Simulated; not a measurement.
# V_N (site 1) in Si3N4 (P6_3/m), charge +3, part 2 of 2

Aim: the structure, spin and electronic states of V_N (site 1) in Si3N4 (P6_3/m) with charge +3. The model is a cell of 126 host atoms with 1 N taken out.

Plane-wave PAW DFT, PBEsol; relaxation and single points of a defect supercell at fixed charge in a uniform background.

So far: The structure; Relaxing the atoms, PBEsol.

## Step 3: Levels and charges at this geometry

Level of this step: plane-wave PAW DFT, PBEsol; single point of a charged defect supercell on the structure relaxed with PBEsol; PAW set soft_1.

Defect states can disperse in a cell of this size, so the energy is taken again at a 2×2×2 shifted mesh, on the relaxed structure. This run also reports how far each state near the gap is spread.

The sampling is now a 2×2×2 shifted mesh.

Input file qp3.point/input.yaml:

```yaml
crystal:
  checkpoint: "../qp3.relax_smeared.run"
  host: checkpoint
total_charge: 3
basis:
  ecutwfc: 420
  xc_grid: 2
hamiltonian:
  xc: pbesol
  pseudopotentials: { kind: paw, paw: { folder: soft_1 }, xc_functional: pbe }
kpoints:
  mp_grid: { grid: [2, 2, 2], shift: [0.5, 0.5, 0.5] }
scf:
  occupations: { method: fermi_dirac, width: 0.01 }
  max_iter: 60
output:
  forces: true
  eigenvalues: true
  charged_corrections:
    epsilon: [4.29, 4.29, 4.37]
    static_epsilon: [8.29, 8.29, 8.25]
    defect_position: [0.576408, 0.453208, 0.583333]
  eigenstates: { localisation: true }
  populations: true
  band_densities: [{ bands: [v1, v1] }, { bands: [c1, c1] }]
  write_density: true
  write_potential: true
  volumetric_format: npy
checkpoint:
  read: "../qp3.relax_smeared.run"
  write: "../qp3.point.run"
  compress: false
  write_wavefunctions: false
  write_every: 100000
```

On the command line:

```sh
$ dft run input.yaml --threads 4 --pin off --max-ram 15073MiB --backend cpu --events-out ev --progress --plain --runs-dir out
```

Numbers of over 12 decimals in the logs are rounded to 6 here.

What it wrote:

```text
[...]
crystal.checkpoint: the structure is that of <dir>, a `relax` run, at its step 7: its result, under pbesol at a charge of 3 e; 125 atoms read, 0 with a starting moment; crystal.structure_sha256 for this input is
[...]
Crystal: 125 atoms, lattice volume = 1260.175 Å³
Basis set: ecut = 420 eV, 24581 PW (Γ), exchange–correlation on 180×180×120 points (8 copies of the dense FFT grid, shifted against one another)
Bands: 409, of which v1, the nominal top of the filled ones, is band 284 counted from 1 (283 counted from 0)
Symmetry: 1 space group operations
[...]
k-points: 4 of 8 (time reversal used)
[...]
Stability of the state it starts from, as read at its close in the unpolarized treatment: not read negative (Ritz values of 1 − χ₀K, real part plus size of imaginary part, from 1.1 to 1.3, by its mixing steps under no symmetry)
[...]
iter 1 solved again at ethr=1.55e-5 eV; its pass at ethr=3.10e-3 eV (dr2=8.81e-2 eV) is discarded
[...]
SCF iter  11: F=-60605.855410 eV  HF=-60605.855410 eV  |F-HF|=3.92e-8  |Δ(HF+E_count)|=   2.74e-8  Δρ=1.49e-6  dr2=4.53e-8  ethr=1.76e-11  ⟨swp⟩=13.8  Hψ=10358  notcnv=0
SCF 1 converged in 11 iterations: F = -60605.855410 eV  dr2 = 4.53e-8
[...]
SCF converged after 11 iterations
Free energy (F): -60605.855410 eV
[...]
Internal energy: -60605.844868 eV  (E = F + TS)
E sigma→0 (E₀):  -60605.850139 eV
Entropy (-TS):   -0.010542 eV (-0.084 meV/atom)
Fermi energy:    8.357564 eV
[...]
--- Forces (eV/Å), atoms counted from 1 ---
  atom   1  Si     0.07122588    -0.09933296    -0.01089566
  atom   2  Si     0.03139473    -0.11596399    -0.00343371
  [... 53 atoms left out ...]
  atom  56  Si    -0.04441750    -0.07497895     0.01767963
  [... 2 atoms left out ...]
  atom  59  Si    -0.03052008     0.08936750     0.02859011
  [... 2 atoms left out ...]
  atom  62  N     -0.00992251     0.04145273     0.00224955
  [... 3 atoms left out ...]
  atom  66  N     -0.01657987    -0.01295701    -0.00096108
  [... 7 atoms left out ...]
  atom  74  N     -0.01237731     0.03049953    -0.01672692
  [... 6 atoms left out ...]
  atom  81  N      0.01339097    -0.02699555    -0.00287150
  [... 18 atoms left out ...]
  atom 100  Si     0.00423326     0.04392421    -0.02465700
  [... 6 atoms left out ...]
  atom 107  N      0.00647228    -0.03095500     0.02325074
  [... 7 atoms left out ...]
  atom 115  N     -0.00482675     0.03290270     0.00156626
  [... 6 atoms left out ...]
  atom 122  N      0.00003325    -0.02780559     0.01044433
  [... 3 atoms left out ...]
  max |Σ_I F_I| component: 3.00e-5 eV/Å
[...]
F Makov-Payne    = n/a  (the rows are of the electrons' constant alone; dft place-levels tells what screens the charge)
[...]
--- Band table (eV) ---
[...]
[... further k-points left out ...]
--- Löwdin populations: 125 sites ---
  site symbol       q [e]
     0     Si      2.6121
     1     Si      2.6084
  [... 53 atoms left out ...]
    55     Si      2.8270
  [... 2 atoms left out ...]
    58     Si      2.8754
  [... 2 atoms left out ...]
    61      N      5.8846
  [... 3 atoms left out ...]
    65      N      5.8775
  [... 7 atoms left out ...]
    73      N      5.8714
  [... 6 atoms left out ...]
    80      N      5.8745
  [... 18 atoms left out ...]
    99     Si      2.8740
  [... 6 atoms left out ...]
   106      N      5.8782
  [... 7 atoms left out ...]
   114      N      5.8712
  [... 6 atoms left out ...]
   121      N      5.8745
  [... 3 atoms left out ...]
  spilling = 0.014091 (of n_electrons = 568.000000)
--- Band densities, each state counted as filled ---
  window                                       electrons  max residual (eV)  cut levels
  bands: [v1, v1]                               2.000000             7.2e-9           0
  bands: [c1, c1]                               2.000000             1.5e-5           0
```

Elapsed: 3.3 min, on 4 threads of Arm Neoverse V2, shared host; peak memory 8.4 GiB; 13 min of CPU time.

Under PBEsol at a 2×2×2 shifted mesh the largest force component on this structure is 0.14 eV/Å, so it isn't at rest in these settings.

From eigenstates.tsv, first k-point; energies on the run's zero. The participation number counts the atoms that a state is spread over, of 125; bands count from 0.

| spin | band | energy (eV) | occupation | participation | largest share on | share |
| --- | --- | --- | --- | --- | --- | --- |
| both | 279 | 8.029 | 2.00 | 21.3 | N19 | 0.08 |
| both | 280 | 8.059 | 2.00 | 60.4 | N22 | 0.03 |
| both | 281 | 8.151 | 2.00 | 35.3 | N103 | 0.07 |
| both | 282 | 8.239 | 2.00 | 28.8 | N105 | 0.07 |
| both | 283 | 8.258 | 2.00 | 70.2 | N104 | 0.03 |
| both | 284 | 8.346 | 1.53 | 49.6 | N64 | 0.05 |
| both | 285 | 10.832 | 0.00 | 7.2 | Si100 | 0.24 |
| both | 286 | 11.237 | 0.00 | 7.8 | Si56 | 0.28 |
| both | 287 | 12.751 | 0.00 | 17.6 | Si56 | 0.15 |
| both | 288 | 13.409 | 0.00 | 109.5 | Si14 | 0.02 |
| both | 289 | 13.452 | 0.00 | 106.3 | Si55 | 0.02 |

Valence electrons by atom (Löwdin), nearest atoms first, with the excess over far atoms of the same element, which can also hold differences between inequivalent host sites (the log counts sites from 0):

| atom | distance from the centre (Å) | electrons | excess |
| --- | --- | --- | --- |
| Si59 | 1.67 | 2.875 | 0.265 |
| Si100 | 1.67 | 2.874 | 0.263 |
| Si56 | 1.68 | 2.827 | 0.216 |
| N62 | 2.67 | 5.885 | -0.007 |
| N122 | 2.70 | 5.874 | -0.017 |
| N81 | 2.70 | 5.875 | -0.017 |
| N115 | 2.71 | 5.871 | -0.021 |
| N74 | 2.71 | 5.871 | -0.020 |

Valence density in the ab plane at fractional z = 0.583, through the centre, with atoms of Si and N within 0.45 Å of it. It is the smooth field of the valence electrons, not physical close to the nuclei.

Values in e/Å³, 13 rows by 16 columns, each cell a mean:
```
0.0 0.1 0.1 0.1 0.1 0.1 0.1 0.1 0.2 0.8 1.9 0.9 0.2 0.2 0.1 0.0
0.2 0.3 0.1 0.2 0.5 0.2 0.1 0.3 0.2 0.4 0.2 0.1 0.2 0.2 0.4 0.3
0.2 0.2 0.2 2.0 2.3 0.3 0.1 0.3 1.7 1.7 0.2 0.1 0.2 1.5 2.8 0.8
1.7 0.5 0.6 1.4 0.5 0.0 0.0 0.5 2.2 0.9 0.1 0.1 0.2 1.0 0.8 0.8
2.2 0.5 0.2 0.2 0.0 0.0 0.0 0.2 0.2 0.1 0.1 0.1 0.1 0.1 0.4 2.2
0.2 0.2 0.2 0.1 0.2 0.1 0.2 0.2 0.1 0.1 0.1 0.1 0.2 0.2 0.4 0.5
0.1 0.1 0.4 2.1 1.4 0.3 0.2 0.1 0.1 0.2 0.2 0.1 0.2 0.5 1.3 0.4
0.1 0.1 0.9 2.0 0.7 0.9 0.7 0.2 0.2 0.2 0.1 0.0 0.2 1.9 2.5 0.3
0.1 0.1 0.1 0.2 0.9 3.0 1.3 0.2 0.2 0.1 0.0 0.0 0.1 0.5 0.3 0.1
0.1 0.1 0.2 0.3 0.8 0.7 0.3 0.2 0.1 0.1 0.1 0.1 0.1 0.1 0.1 0.1
0.2 0.2 0.3 0.6 0.5 0.1 0.1 0.1 0.7 1.2 0.4 0.2 0.2 0.1 0.8 0.9
0.1 0.1 0.8 2.9 1.2 0.1 0.1 0.4 2.6 1.9 0.5 0.4 0.2 0.8 2.9 1.1
0.0 0.1 0.7 1.1 0.2 0.1 0.1 0.2 0.4 0.4 2.0 1.9 0.4 0.6 0.5 0.1
```
Columns run along a (13.0 Å), rows up along b (13.0 Å). Atoms in or near the plane, at fractional coordinates: Si at (0.02, 0.81), Si at (0.36, 0.48), Si at (0.69, 0.14), Si at (0.20, 0.22), Si at (0.53, 0.88), Si at (0.86, 0.55), Si at (0.12, 0.65), Si at (0.46, 0.32), Si at (0.79, 0.98), N at (0.00, 0.67), N at (0.34, 0.34), N at (0.67, 0.00), N at (0.21, 0.46), N at (0.55, 0.12) and more.

Electrostatic potential energy in the ab plane at fractional z = 0.583, through the centre, with atoms of Si and N within 0.45 Å of it. With pseudopotentials it is smooth inside the atoms' cores, unlike the true potential.

Values in eV, 13 rows by 16 columns, each cell a mean:
```
 13  11  10  10  13  12  12  10  -5  -8 -16 -12 -17  -7  12  14
 -7  -5  10  12   7   9  10 -10 -14  -8  10   6   5  10   9   9
-14  -6  10 -16 -22  11  10  -1 -19 -10  12  12   9  -9 -29 -15
-17   2  -7  -8   9  14  13   9 -21   0  13  12  11   0   3  -5
-20 -17 -17   5  13  14  13  11   9  11  13  13  12   9   3 -20
  5  -7   3  12  13   7   0   8  11  12  10  10   6 -13 -19   5
 12  10   7 -17 -10 -14 -19   7  12  11   9  10   0 -16 -13  10
 13  10   1 -15  -4 -17  -2   4   4  11  12  13  11 -15 -24  10
 13  13  12   9  -1 -32 -16 -16 -12  11  14  14  13   6   8  13
 11  11  -2 -16  -8   2 -12 -11   7  13  13  10   9  11  12  12
 10   7 -18 -14   4  12  10   9   5  -3  -4 -17  -2  12   4   0
 13  11   0 -30  -3  13  11   7 -26 -15 -19 -12   7   4 -31  -2
 14  14   5  -3  11  13  13  12   9   8 -17 -16  -9 -15   6  14
```
Columns run along a (13.0 Å; values clipped at the 3rd and 97th percentile), rows up along b (13.0 Å). Atoms in or near the plane, at fractional coordinates: Si at (0.02, 0.81), Si at (0.36, 0.48), Si at (0.69, 0.14), Si at (0.20, 0.22), Si at (0.53, 0.88), Si at (0.86, 0.55), Si at (0.12, 0.65), Si at (0.46, 0.32), Si at (0.79, 0.98), N at (0.00, 0.67), N at (0.34, 0.34), N at (0.67, 0.00), N at (0.21, 0.46), N at (0.55, 0.12) and more.

From the caveats of place-levels on the PBEsol run of this state at a 2×2×2 shifted mesh, each cut to its opening words:

- charge +3: it parts from the run at its places by a charge that spreads by about 2.8 Å along one vector (1.5 Å or more is wide), by its potential at epsilon [4.29, 4.29, [...]
- charge +3: a band-filling correction moves a carrier to the host's band edge, which changes its energy by -1.526 eV
- charge +3: its alignment with the host at atomic sites is doubtful: the mean over the far sites moves by +0.1582 eV from their farther parts to their nearer, more than [...]
- charge +3: its displacements don't fall off away from the defect: farther atoms stand 0.014 Å off the host's places

## Step 4: Outcome

```
charge                                                                 : +3
total moment                                                           : none, the run has no spin polarisation
energy gained in the first finished relaxation of this state as set up : 5.37 eV, from the randomly displaced start
largest displacement from the ideal sites                              : 0.09 Å
atoms nearest to the centre                                            : Si 1.67, Si 1.67, Si 1.68, N 2.67, N 2.70, N 2.70, N 2.71, N 2.71 Å
states at the filling edge                                             : filled in part
```

In words: At charge +3 the cell relaxes by 5.37 eV from its start (a figure that depends in part on that start) in its first finished relaxation; after the last one (PBEsol) atoms stand up to 0.09 Å from the ideal sites. place-levels (PBEsol) holds charge +3 at 0 μB (lowest) and 2 μB (0.05 eV over the lowest), and puts (+3/+2) at 0.00 eV (with band filling) above the valence top, with a gap of 4.36 eV. The energy fell by 5.366 eV from the randomly displaced start; against the sites as typed, N74 ends farthest off, by 0.09 Å, once the mean shift is taken out. Against a neutral run at the same places, place-levels reads the difference in charge as wide (2.82 Å where it is widest against the cell, wide from 1.49 Å); the carrier so read can be that of either run. Under PBEsol at a 2×2×2 shifted mesh, some levels at the filling edge are filled in part, under a smearing of 0.01 eV. Under PBEsol at a 2×2×2 shifted mesh, the place-levels run that reads this state adds a band-filling term of -1.53 eV, which it does where it finds carriers beyond a band edge of the host. Fixed occupations did not converge here, and a width of 0.01 eV did. Limits: the images are only 8.6 Å apart; PBEsol makes the gap too small and tends to spread out bound carriers; force components of up to 0.14 eV/Å remain in a run at the final settings.

[Logs are printed without paths, hosts, clocks, repeated set-up lines and the standing remarks that a program may print on its own settings, such as how far it seeks lower states.]

[Hosts, paths, dates, database ids (printed as entryN), source tags and the programs' standing remarks are cut or masked in the printed files.]

[A defect's name tells the site on which it was built; relaxed atoms can leave that site.]

[For some hosts the program warned that the k-mesh of the response run may be too coarse for force constants and the static dielectric constant; such warnings are not shown here.]
